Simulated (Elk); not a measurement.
# Optical spectrum of RbCl, level by level, part 2 of 2

Aim: to see which settings the spectrum of RbCl depends on, and what each costs. The cell comes from an older database entry, whose edges can differ from later determinations, mostly by under a per cent.

Elk 11.2.3 (patched build); DFT, LDA, all-electron APW+lo, Dirac cores, scalar-relativistic bands, independent-particle optical response without local fields.

So far. Step 9 (Functional TB-mBJ): ε∞ goes from 2.62 to 2.06 and the main peak goes from 9.95 to 11.4 eV, at 4.3 times the base run's time with the bands' step included (this step alone took 1.1 s, against 0.74 s).

The database entry behind the starting cell differs from later determinations by our own check (about 0.5 % short), so it need not match the best structure at ambient conditions.

## Step 11: Bootstrap kernel, TB-mBJ (continued)

The Im ε has structure finer than the step of the table below, so its rows give means over 0.5 eV, whole bins alone (the curve runs from 0.0400 to 16.0 eV). Peaks (eV: height): RPA with local fields, TB-mBJ 10.52: 1.69, 11.88: 1.70; bootstrap kernel, TB-mBJ 8.92: 2.88, 9.52: 3.23, 10.20: 2.86, 11.24: 1.93.

The runs together. The Im ε by photon energy; means over each step:

| photon energy (eV) | RPA with local fields, TB-mBJ | bootstrap kernel, TB-mBJ |
| --- | --- | --- |
| 0.5 | 6.1e-4 | 0.00112 |
| 1.0 | 0.00123 | 0.00227 |
| 1.5 | 0.00187 | 0.00350 |
| 2.0 | 0.00257 | 0.00483 |
| 2.5 | 0.00333 | 0.00632 |
| 3.0 | 0.00418 | 0.00803 |
| 3.5 | 0.00515 | 0.0101 |
| 4.0 | 0.00630 | 0.0126 |
| 4.5 | 0.00770 | 0.0157 |
| 5.0 | 0.00944 | 0.0199 |
| 5.5 | 0.0117 | 0.0257 |
| 6.0 | 0.0148 | 0.0343 |
| 6.5 | 0.0193 | 0.0482 |
| 7.0 | 0.0269 | 0.0741 |
| 7.5 | 0.0431 | 0.141 |
| 8.0 | 0.114 | 0.523 |
| 8.5 | 0.307 | 1.52 |
| 9.0 | 0.607 | 2.57 |
| 9.5 | 0.784 | 2.80 |
| 10.0 | 1.10 | 2.62 |
| 10.5 | 1.57 | 2.10 |
| 11.0 | 1.31 | 1.66 |
| 11.5 | 1.46 | 1.75 |
| 12.0 | 1.64 | 1.43 |
| 12.5 | 1.35 | 1.08 |
| 13.0 | 1.28 | 0.858 |
| 13.5 | 0.676 | 0.477 |
| 14.0 | 0.567 | 0.516 |
| 14.5 | 0.424 | 0.450 |
| 15.0 | 0.481 | 0.594 |
| 15.5 | 0.427 | 0.582 |

Against “RPA with local fields, TB-mBJ”: ε∞ goes from 1.76 to 2.04, the main peak, at 11.9 eV before, now lies at 9.54 eV and the centre of weight of the strongest loss peak goes from 13.3 to 12.7 eV, at about the same cost with the bands' step included (this step alone took 4.3 min, against 4.5 min).

## Step 12: Ground state with TB-mBJ and spin-orbit coupling

This step: DFT, mBJ, all-electron APW+lo, Dirac cores, scalar-relativistic bands with second-variational spin-orbit coupling, ground state (Elk 11.2.3 (patched build)).

elk.in reads:

```
tasks
  1
  120

xctype
  100 208 12

metagga
  .true.

nempty
  12

lorbcnd
  .true.

rgkmax
  7.0

spinorb
  .true.

cmagz
  .true.

swidth
  0.0018375

maxscl
  100

epsengy
  1e-05

sppath
  './'

avec
  0.000000000000 6.186963332025 6.186963332025
  6.186963332025 0.000000000000 6.186963332025
  6.186963332025 6.186963332025 0.000000000000

atoms
  2
  'Rb.in'
  1
  0.000000000000 0.000000000000 0.000000000000   0.000 0.000 0.000
  'Cl.in'
  1
  0.500000000000 0.500000000000 0.500000000000   0.000 0.000 0.000

ngridk
  8 8 8
```

On the command line:

```bash
> OMP_NUM_THREADS=4 elk
```

Wall time 47 s (4 threads of Intel Xeon Platinum 8488C (Sapphire Rapids), shared host); peak memory 0.37 GiB.

This step gave:

```
Fermi energy           : 1.272 eV
gap on the k-mesh      : 7.970 eV
direct gap on the mesh : 7.970 eV
total moment           : 6.25e-26 μB
```

With TB-mBJ and spin-orbit coupling the gap on the mesh is 7.97 eV, against 4.60 eV in the first ground state.

## Step 13: Spin-orbit coupling, TB-mBJ

Spin-orbit coupling splits p, d and f bands, most on heavy atoms, and doubles the states to solve for.

This step: DFT, mBJ, all-electron APW+lo, Dirac cores, scalar-relativistic bands with second-variational spin-orbit coupling, independent-particle optical response without local fields (Elk 11.2.3 (patched build)).

elk.in, as its differences from that of step 12:

```diff
@@ -1,4 +1,6 @@
 tasks
-  1
-  120
+  121
+
+optcomp
+  1 1
 
@@ -26,9 +28,7 @@
 swidth
-  0.0018375
+  0.0055124
 
-maxscl
-  100
-
-epsengy
-  1e-05
+wplot
+  400 100 0
+  0.0 0.58799
```

On the command line:

```bash
> OMP_NUM_THREADS=4 elk
```

Wall time 2.4 s (4 threads); peak memory 0.07 GiB; 9.1 s of CPU time.

This step gave:

```
electronic dielectric constant ε∞, mean over x, y and z (by symmetry where fewer were run) : 2.056
main peak of Im epsilon, first axis                                                        : 11.42 eV
centre of weight of the strongest loss peak in the window                                  : 12.98 eV
```

TB-mBJ gaps from this build of Elk lie 0.1 to 0.25 eV off published all-electron values in test cases.

The Im ε has structure finer than the step of the table below, so its rows give means over 0.5 eV, whole bins alone (the curve runs from 0 to 16.0 eV). Peaks (eV: height): functional TB-mBJ 10.40: 2.82, 11.44: 2.94; spin-orbit coupling, TB-mBJ 10.40: 2.79, 11.44: 2.91.

The runs together. Table of Im ε by photon energy; means over each step:

| photon energy (eV) | functional TB-mBJ | spin-orbit coupling, TB-mBJ |
| --- | --- | --- |
| 0.5 | 9.7e-4 | 9.7e-4 |
| 1.0 | 0.00196 | 0.00196 |
| 1.5 | 0.00299 | 0.00300 |
| 2.0 | 0.00411 | 0.00411 |
| 2.5 | 0.00533 | 0.00533 |
| 3.0 | 0.00670 | 0.00671 |
| 3.5 | 0.00829 | 0.00830 |
| 4.0 | 0.0102 | 0.0102 |
| 4.5 | 0.0124 | 0.0124 |
| 5.0 | 0.0153 | 0.0153 |
| 5.5 | 0.0190 | 0.0190 |
| 6.0 | 0.0241 | 0.0241 |
| 6.5 | 0.0315 | 0.0316 |
| 7.0 | 0.0435 | 0.0436 |
| 7.5 | 0.0681 | 0.0684 |
| 8.0 | 0.162 | 0.165 |
| 8.5 | 0.444 | 0.446 |
| 9.0 | 1.04 | 1.03 |
| 9.5 | 1.49 | 1.50 |
| 10.0 | 2.05 | 2.05 |
| 10.5 | 2.68 | 2.67 |
| 11.0 | 2.42 | 2.42 |
| 11.5 | 2.83 | 2.82 |
| 12.0 | 2.36 | 2.35 |
| 12.5 | 1.69 | 1.70 |
| 13.0 | 1.20 | 1.19 |
| 13.5 | 0.688 | 0.692 |
| 14.0 | 0.811 | 0.811 |
| 14.5 | 0.832 | 0.835 |
| 15.0 | 1.13 | 1.13 |
| 15.5 | 1.08 | 1.09 |

Against “functional TB-mBJ”: ε∞ stays at 2.06, the main peak stays at 11.4 eV and the centre of weight of the strongest loss peak stays at 13.0 eV, at about the same cost with the bands' step included (this step alone took 2.4 s, against 1.1 s).

## Step 14: Cost and result

Times include the step that made the bands; memory is that of the last step alone.

Times are for 4 threads of Intel Xeon Platinum 8488C (Sapphire Rapids), shared host. Results by setting:

| no. | run | electronic dielectric constant ε∞, mean over x, y and z (by symmetry where fewer were run) | main peak of Im epsilon, first axis (eV) | time | memory (GiB) |
| --- | --- | --- | --- | --- | --- |
| 1 | independent particles | 2.623 | 9.952 | 9.6 s | 0.04 |
| 2 | RPA with local fields | 2.260 | 10.05 | 2.6 min | 0.15 |
| 3 | bootstrap kernel | 2.646 | 6.526 | 2.7 min | 0.15 |
| 4 | functional PBE | 2.499 | 10.21 | 12 s | 0.04 |
| 5 | functional TB-mBJ | 2.055 | 11.43 | 42 s | 0.07 |
| 6 | RPA with local fields, TB-mBJ | 1.761 | 11.86 | 5.2 min | 0.14 |
| 7 | bootstrap kernel, TB-mBJ | 2.040 | 9.540 | 5 min | 0.14 |
| 8 | spin-orbit coupling, TB-mBJ | 2.056 | 11.42 | 49 s | 0.07 |

## Step 15: Summary of results

- electronic dielectric constant ε∞, mean over x, y and z (by symmetry where fewer were run) (independent particles): 2.62
- main peak of Im epsilon, first axis: 9.95 eV

ε∞ moves most in “RPA with local fields, TB-mBJ” (-33 %), “bootstrap kernel, TB-mBJ, local fields included” (-22 %) and “functional TB-mBJ” (-22 %). It changes by under 1 % in “bootstrap kernel, local fields included” and “spin-orbit coupling, TB-mBJ, against functional TB-mBJ”. On the mesh the gap is 4.60 eV and the least direct gap 4.60 eV. With PBE the gap on the mesh is 5.07 eV, against 4.60 eV in the first ground state. With TB-mBJ the gap on the mesh is 8.01 eV, against 4.60 eV in the first ground state. With TB-mBJ and spin-orbit coupling the gap on the mesh is 7.97 eV, against 4.60 eV in the first ground state. Across the runs of step 14 the electronic dielectric constant ε∞, mean over x, y and z (by symmetry where fewer were run) runs from 1.76 (RPA with local fields, TB-mBJ) to 2.65 (bootstrap kernel), while the wall time spans a factor of 32. In the base spectrum excitons and phonon-assisted transitions are missing, and so are local fields; LDA gaps are as a rule too small, which pulls the onset down and ε∞ up. Long-range and bootstrap kernels model the attraction of electron and hole only roughly. The sum runs over mesh points, so small or evenly spaced maxima can still be ripples of the mesh.

[Machine, clock and banner lines and Python warnings are left out of the logs.]

[Logs are printed without paths, hosts, clocks, repeated set-up lines and the standing remarks that a program may print on its own settings, such as how far it seeks lower states.]

[Hosts, paths, dates, database ids (printed as entryN), source tags and the programs' standing remarks are cut or masked in the printed files.]
